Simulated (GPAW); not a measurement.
Planning a run of GPAW 26.7.0 on SnBi2Te4 (R-3m). The input:

```python
import json
import numpy as np
from gpaw.mpi import world
from gpaw import GPAW

path = [[0.000000, 0.000000, 0.000000],
    [0.062500, 0.062500, 0.062500],
    [0.125000, 0.125000, 0.125000],
    [0.187500, 0.187500, 0.187500],
    [0.250000, 0.250000, 0.250000],
    [0.312500, 0.312500, 0.312500],
    [0.375000, 0.375000, 0.375000],
    [0.437500, 0.437500, 0.437500],
    [0.500000, 0.500000, 0.500000],
    [0.541012, 0.458988, 0.500000],
    [0.582024, 0.417976, 0.500000],
    [0.623035, 0.376965, 0.500000],
    [0.664047, 0.335953, 0.500000],
    [0.705059, 0.294941, 0.500000],
    [0.746071, 0.253929, 0.500000],
    [0.787082, 0.212918, 0.500000],
    [0.828094, 0.171906, 0.500000],
    [0.500000, -0.171906, 0.171906],
    [0.500000, -0.150418, 0.150418],
    [0.500000, -0.128929, 0.128929],
    [0.500000, -0.107441, 0.107441],
    [0.500000, -0.085953, 0.085953],
    [0.500000, -0.064465, 0.064465],
    [0.500000, -0.042976, 0.042976],
    [0.500000, -0.021488, 0.021488],
    [0.500000, 0.000000, 0.000000],
    [0.437500, 0.000000, 0.000000],
    [0.375000, 0.000000, 0.000000],
    [0.312500, 0.000000, 0.000000],
    [0.250000, 0.000000, 0.000000],
    [0.187500, 0.000000, 0.000000],
    [0.125000, 0.000000, 0.000000],
    [0.062500, 0.000000, 0.000000],
    [0.000000, 0.000000, 0.000000],
    [0.041994, -0.041994, 0.000000],
    [0.083988, -0.083988, 0.000000],
    [0.125982, -0.125982, 0.000000],
    [0.167976, -0.167976, 0.000000],
    [0.209971, -0.209971, 0.000000],
    [0.251965, -0.251965, 0.000000],
    [0.293959, -0.293959, 0.000000],
    [0.335953, -0.335953, 0.000000],
    [0.664047, 0.000000, 0.335953],
    [0.643541, 0.000000, 0.356459],
    [0.623035, 0.000000, 0.376965],
    [0.602529, 0.000000, 0.397471],
    [0.582024, 0.000000, 0.417976],
    [0.561518, 0.000000, 0.438482],
    [0.541012, 0.000000, 0.458988],
    [0.520506, 0.000000, 0.479494],
    [0.500000, 0.000000, 0.500000],
    [0.437500, 0.000000, 0.437500],
    [0.375000, 0.000000, 0.375000],
    [0.312500, 0.000000, 0.312500],
    [0.250000, 0.000000, 0.250000],
    [0.187500, 0.000000, 0.187500],
    [0.125000, 0.000000, 0.125000],
    [0.062500, 0.000000, 0.062500],
    [0.000000, 0.000000, 0.000000]]
calc = GPAW('gs.gpw').fixed_density(kpts=path,
    symmetry='off',
    nbands=44,
    convergence={'bands': 40},
    txt='bands.txt')
res = {}
kpts = calc.get_ibz_k_points()
res['kpts'] = kpts
res['eigenvalues'] = [calc.get_eigenvalues(kpt=k) for k in range(len(kpts))]
res['n_electrons'] = calc.get_number_of_electrons()

if world.rank == 0:
    with open('result.json', 'w') as f:
        json.dump(res, f, default=lambda x: x.tolist())
```

```sh
mpirun -n 4 gpaw python run.py
```

Question: How long will it take on 4 MPI ranks of Arm Neoverse V2, shared host, and how much memory?

It took 5.6 min; on shared hardware allow 2.8 min to 11 min. Peak host memory was 3.4 GiB.

[Paths, hosts, dates, memory and timing lines, banners, echoed tables and standing remarks are left out of the program output.]

[Logs are printed without paths, hosts, clocks, repeated set-up lines and the standing remarks that a program may print on its own settings, such as how far it seeks lower states.]

[Runs of the session that timed out or met a known fault of the program may be left out.]

[Hosts, paths, dates, database ids (printed as entryN), source tags and the programs' standing remarks are cut or masked in the printed files.]
